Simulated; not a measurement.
## GdGe: parallel and opposed starts

Aim: find out whether GdGe carries moments, and which collinear order costs least.

Method: LDA with U = 6 eV on Gd f; plane-wave spin-polarised DFT, collinear, default PAW files, self-consistent single point.

This is a report of a sequence of runs, with most program output left out.

In doubt: couplings from runs with rigid moments are approximate, which bears on exchange couplings and what follows from them.

## (1) Set-up

The structure is orthorhombic, space group Cmcm (No. 63). Conventional cell: a = 4.293 Å, b = 10.872 Å, c = 4.002 Å, α = 90.00°, β = 90.00°, γ = 90.00°. Nearest to Gd lie 7 Ge at 3.01 to 3.22 Å. Nearest to Ge lie 2 Ge at 2.66 Å and 7 Gd at 3.01 to 3.22 Å. Farther neighbours are not listed.

## (2) Start 1: ferro ++

A self-consistent run from these starting moments shows which magnetic state they lead to.

All moments start parallel, the simplest order.

The input, input.yaml:

```yaml
crystal:
  lattice:
    - [2.1467476083, -5.4358715567, 0.0]
    - [2.1467476083, 5.4358715567, 0.0]
    - [0.0, 0.0, 4.00180246]
  atoms:
    - { symbol: Gd, position: [0.14087884, 0.85912116, 0.25], spin: 7.0 }
    - { symbol: Gd, position: [0.85912116, 0.14087884, 0.75], spin: 7.0 }
    - { symbol: Ge, position: [0.41955526, 0.58044474, 0.25] }
    - { symbol: Ge, position: [0.58044474, 0.41955526, 0.75] }
magnetization:
  spin_polarized: true
kpoints:
  mp_grid: { grid: [8, 8, 8] }
hamiltonian:
  xc: lda
  hubbard: { sites: [{ species: Gd, l: f, u_eff: 6.0 }] }
scf:
  occupations: { method: fermi_dirac, width: 0.05 }
  lower_state_search: "off"
checkpoint:
  write: ground.run
  compress: false
  write_wavefunctions: false
  write_every: 100000
```

Launch:

```sh
> dft run input.yaml --threads 2 --pin off --max-ram 5120MiB --backend cpu --events-out ev --progress --plain --runs-dir out
```

The job ended after 50 s (2 threads of Arm Neoverse V2, shared host; peak memory 1 GiB).

Site moment by atom:

| atom | site moment (μB) |
| --- | --- |
| Gd1 | 7.14 |
| Gd2 | 7.14 |
| Ge3 | -0.03 |
| Ge4 | -0.03 |

The run ends ferromagnetic, with moments up to 7.14 μB.

## (3) Order 2, typed as antiferro +−

Now an order with opposed moments, at the same cutoff and smearing.

input.yaml, as its differences from that of step 2:

```diff
@@ -7,3 +7,3 @@
     - { symbol: Gd, position: [0.14087884, 0.85912116, 0.25], spin: 7.0 }
-    - { symbol: Gd, position: [0.85912116, 0.14087884, 0.75], spin: 7.0 }
+    - { symbol: Gd, position: [0.85912116, 0.14087884, 0.75], spin: -7.0 }
     - { symbol: Ge, position: [0.41955526, 0.58044474, 0.25] }
```

The job ended after 72 s (2 threads; peak memory 1.1 GiB; 2.4 min of CPU time).

Site moment by atom:

| atom | site moment (μB) |
| --- | --- |
| Gd1 | 7.09 |
| Gd2 | -7.09 |
| Ge3 | 0.01 |
| Ge4 | -0.01 |

The run ends antiferromagnetic, with moments up to 7.09 μB, 6.68 meV an atom above the first run in free energy.

## (4) Order 3, typed as antiferro q=(1/2,1/2,0) +−−+

Wavevectors q are in fractions of the reciprocal vectors of the first cell as typed.

The cell is doubled to 8 atoms to hold this order.

input.yaml, the sections that differ from step 3:

```yaml
crystal:
  lattice:
    - [4.2934952166, -10.8717431134, 0.0]
    - [4.2934952166, 0.0, 0.0]
    - [0.0, 0.0, 4.00180246]
  atoms:
    - { symbol: Gd, position: [0.64087884, 0.85912116, 0.25], spin: 7.0 }
    - { symbol: Gd, position: [0.14087884, 0.85912116, 0.25], spin: -7.0 }
    - { symbol: Gd, position: [0.35912116, 0.14087884, 0.75], spin: -7.0 }
    - { symbol: Gd, position: [0.85912116, 0.14087884, 0.75], spin: 7.0 }
    - { symbol: Ge, position: [0.91955526, 0.58044474, 0.25] }
    - { symbol: Ge, position: [0.41955526, 0.58044474, 0.25] }
    - { symbol: Ge, position: [0.08044474, 0.41955526, 0.75] }
    - { symbol: Ge, position: [0.58044474, 0.41955526, 0.75] }
kpoints:
  mp_grid: { grid: [4, 8, 8] }
# magnetization, hamiltonian, scf, checkpoint: as in step 3
```

The job ended after 81 s (2 threads; peak memory 1.9 GiB).

Site moment by atom:

| atom | site moment (μB) |
| --- | --- |
| Gd1 | 7.14 |
| Gd2 | -7.14 |
| Gd3 | -7.14 |
| Gd4 | 7.14 |
| Ge5 | -0.01 |
| Ge6 | 0.01 |
| Ge7 | 0.01 |
| Ge8 | -0.01 |

The run ends antiferromagnetic, with moments up to 7.14 μB, 0.469 meV an atom above the first run in free energy.

## (5) Run 4 (antiferro q=(0,0,1/2) +−+−)

The density is converged from the given moments; the state reached depends on that start.

This order needs a doubled cell of 8 atoms.

This run holds the same structure in another cell (a 11.689 → 5.844 Å, b 4.293 → 5.844 Å, c 4.002 → 8.004 Å, γ 68.4 → 136.9°).

input.yaml, the sections that differ from step 4:

```yaml
crystal:
  lattice:
    - [2.1467476083, -5.4358715567, 0.0]
    - [2.1467476083, 5.4358715567, 0.0]
    - [0.0, 0.0, 8.00360492]
  atoms:
    - { symbol: Gd, position: [0.14087884, 0.85912116, 0.125], spin: 7.0 }
    - { symbol: Gd, position: [0.14087884, 0.85912116, 0.625], spin: -7.0 }
    - { symbol: Gd, position: [0.85912116, 0.14087884, 0.375], spin: 7.0 }
    - { symbol: Gd, position: [0.85912116, 0.14087884, 0.875], spin: -7.0 }
    - { symbol: Ge, position: [0.41955526, 0.58044474, 0.125] }
    - { symbol: Ge, position: [0.41955526, 0.58044474, 0.625] }
    - { symbol: Ge, position: [0.58044474, 0.41955526, 0.375] }
    - { symbol: Ge, position: [0.58044474, 0.41955526, 0.875] }
kpoints:
  mp_grid: { grid: [8, 8, 4] }
# magnetization, hamiltonian, scf, checkpoint: as in step 4
```

It took 59 s on 2 threads; peak memory 2.2 GiB; 2 min of CPU time.

The run ends antiferromagnetic, with moments up to 7.13 μB, 0.284 meV an atom below the first run in free energy.

## (6) Order 5, typed as antiferro q=(1/2,1/2,0) +−+−

This order needs a doubled cell of 8 atoms.

input.yaml, the sections that differ from step 5:

```yaml
crystal:
  lattice:
    - [4.2934952166, -10.8717431134, 0.0]
    - [4.2934952166, 0.0, 0.0]
    - [0.0, 0.0, 4.00180246]
  atoms:
    - { symbol: Gd, position: [0.64087884, 0.85912116, 0.25], spin: 7.0 }
    - { symbol: Gd, position: [0.14087884, 0.85912116, 0.25], spin: -7.0 }
    - { symbol: Gd, position: [0.35912116, 0.14087884, 0.75], spin: 7.0 }
    - { symbol: Gd, position: [0.85912116, 0.14087884, 0.75], spin: -7.0 }
    - { symbol: Ge, position: [0.91955526, 0.58044474, 0.25] }
    - { symbol: Ge, position: [0.41955526, 0.58044474, 0.25] }
    - { symbol: Ge, position: [0.08044474, 0.41955526, 0.75] }
    - { symbol: Ge, position: [0.58044474, 0.41955526, 0.75] }
kpoints:
  mp_grid: { grid: [4, 8, 8] }
# magnetization, hamiltonian, scf, checkpoint: as in step 5
```

Run time: 66 s. Hardware: 2 threads; peak memory 1.9 GiB; 2.2 min of CPU time.

The run ends antiferromagnetic, with moments up to 7.09 μB, 7.62 meV an atom above the first run in free energy.

## (7) Start 6: antiferro q=(0,1/2,0) +−−+

This order needs a doubled cell of 8 atoms.

This run holds the same structure in another cell (a 11.689 → 5.844 Å, b 4.293 → 11.689 Å, γ 68.4 → 136.9°).

input.yaml, the sections that differ from step 6:

```yaml
crystal:
  lattice:
    - [2.1467476083, -5.4358715567, 0.0]
    - [4.2934952166, 10.8717431134, 0.0]
    - [0.0, 0.0, 4.00180246]
  atoms:
    - { symbol: Gd, position: [0.14087884, 0.42956058, 0.25], spin: 7.0 }
    - { symbol: Gd, position: [0.14087884, 0.92956058, 0.25], spin: -7.0 }
    - { symbol: Gd, position: [0.85912116, 0.07043942, 0.75], spin: -7.0 }
    - { symbol: Gd, position: [0.85912116, 0.57043942, 0.75], spin: 7.0 }
    - { symbol: Ge, position: [0.41955526, 0.29022237, 0.25] }
    - { symbol: Ge, position: [0.41955526, 0.79022237, 0.25] }
    - { symbol: Ge, position: [0.58044474, 0.20977763, 0.75] }
    - { symbol: Ge, position: [0.58044474, 0.70977763, 0.75] }
kpoints:
  mp_grid: { grid: [8, 4, 8] }
# magnetization, hamiltonian, scf, checkpoint: as in step 6
```

Run time: 78 s. Hardware: 2 threads; peak memory 2.4 GiB.

The run ends antiferromagnetic, with moments up to 7.11 μB, 2.98 meV an atom above the first run in free energy.

## (8) Ranking

Lowest of the starts tried; no proof of the ground state. Ranking, by row:

| typed order | final state | order kept | energy over the lowest (meV an atom) | energy (meV a magnetic atom) | largest moment (μB) | net moment (μB a cell) | atoms |
| --- | --- | --- | --- | --- | --- | --- | --- |
| antiferro q=(0,0,1/2) +-+- | antiferromagnetic | yes | 0 | 0 | 7.131 | 0 | 8 |
| ferro ++ | ferromagnetic | yes | 0.284 | 0.567 | 7.138 | 14.69 | 4 |
| antiferro q=(1/2,1/2,0) +--+ | antiferromagnetic | yes | 0.753 | 1.506 | 7.137 | 0 | 8 |
| antiferro q=(0,1/2,0) +--+ | antiferromagnetic | yes | 3.259 | 6.518 | 7.115 | 0 | 8 |
| antiferro +- | antiferromagnetic | yes | 6.96 | 13.92 | 7.094 | 0 | 4 |
| antiferro q=(1/2,1/2,0) +-+- | antiferromagnetic | yes | 7.907 | 15.81 | 7.088 | 0 | 8 |

## (9) Against a Heisenberg model

Couplings from a run on the lowest state (rigid moments), the nearest shells, then any above a tenth of the largest J:

| pair | distance (Å) | mean J (meV) | range within the shell (meV) |
| --- | --- | --- | --- |
| Gd–Gd | 3.66 | 0.677 | 0.82 |
| Gd–Gd | 3.77 | 1.73 | 1.0 |
| Gd–Gd | 4.00 | -1.05 | 0 |
| Gd–Gd | 4.29 | -0.270 | 0 |
| Gd–Gd | 5.64 | -0.0950 | 0.023 |
| Gd–Gd | 5.84 | 0.0362 | 0 |
| Gd–Gd | 5.87 | 0.131 | 0 |
| Gd–Gd | 6.74 | -0.215 | 0.025 |
| Gd–Gd | 8.06 | -0.268 | 0.024 |

With E = −Σ J e·e over ordered pairs, summed pair by pair out to 10.46 Å, the orders cost (meV a magnetic atom):

| typed order | self-consistent | from the couplings |
| --- | --- | --- |
| antiferro q=(0,0,1/2) +-+- | 0.0 | 0.0 |
| ferro ++ | 0.6 | 1.4 |
| antiferro q=(1/2,1/2,0) +--+ | 1.5 | 4.2 |
| antiferro q=(0,1/2,0) +--+ | 6.5 | 6.6 |
| antiferro +- | 13.9 | 13.9 |
| antiferro q=(1/2,1/2,0) +-+- | 15.8 | 16.6 |

## (10) Results

```
lowest state found                : antiferromagnetic (typed antiferro q=(0,0,1/2) +−+−)
largest site moment in that state : 7.13 μB
net moment a cell in that state   : 0 μB
next state                        : ferromagnetic, 0.567 meV a magnetic atom higher
```

**Reading.** Of the runs that finished, the antiferromagnetic state from the start «antiferro q=(0,0,1/2) +−+−» lies lowest, with moments up to 7.13 μB, 0.57 meV a magnetic atom below the next, a ferromagnetic state. The two lowest states lie so close that the mesh, the functional or spin–orbit coupling could swap them. The moments on Gd change by no more than 1 % between the orders, so they keep their size. The couplings rank the orders as the self-consistent runs do; the largest miss is 2.66 meV, on an order at 1.51 meV. These are free energies at a smearing of 0.05 eV; extrapolated to zero width the step to the next state is 1.99 meV a magnetic atom.

Caveats: Only free energies at a smearing of 0.05 eV are compared; with states at the Fermi level the differences shift at zero width. Only 6 distinct end states were reached, which is no proof of the ground state: further patterns and wavevectors are not in the ranking. The cell is a computed entry of a database, at its computed volume; whether it is the phase that this substance takes at low temperature was not checked, so the results belong to this structure alone. The program's own search for lower states was off in the run that this rests on. The 4f shell is half filled, so it carries no orbital moment to first order.

[Logs and program files are shortened in this print: banners, set-up blocks, solver, clock and traceback lines can be left out without a mark of their own.]

[Logs are printed without paths, hosts, clocks, repeated set-up lines and the standing remarks that a program may print on its own settings, such as how far it seeks lower states.]

[Hosts, paths, dates, database ids (printed as entryN), source tags and the programs' standing remarks are cut or masked in the printed files.]

[Where a cell is said to come from a database of computed structures, the database is the Materials Project.]
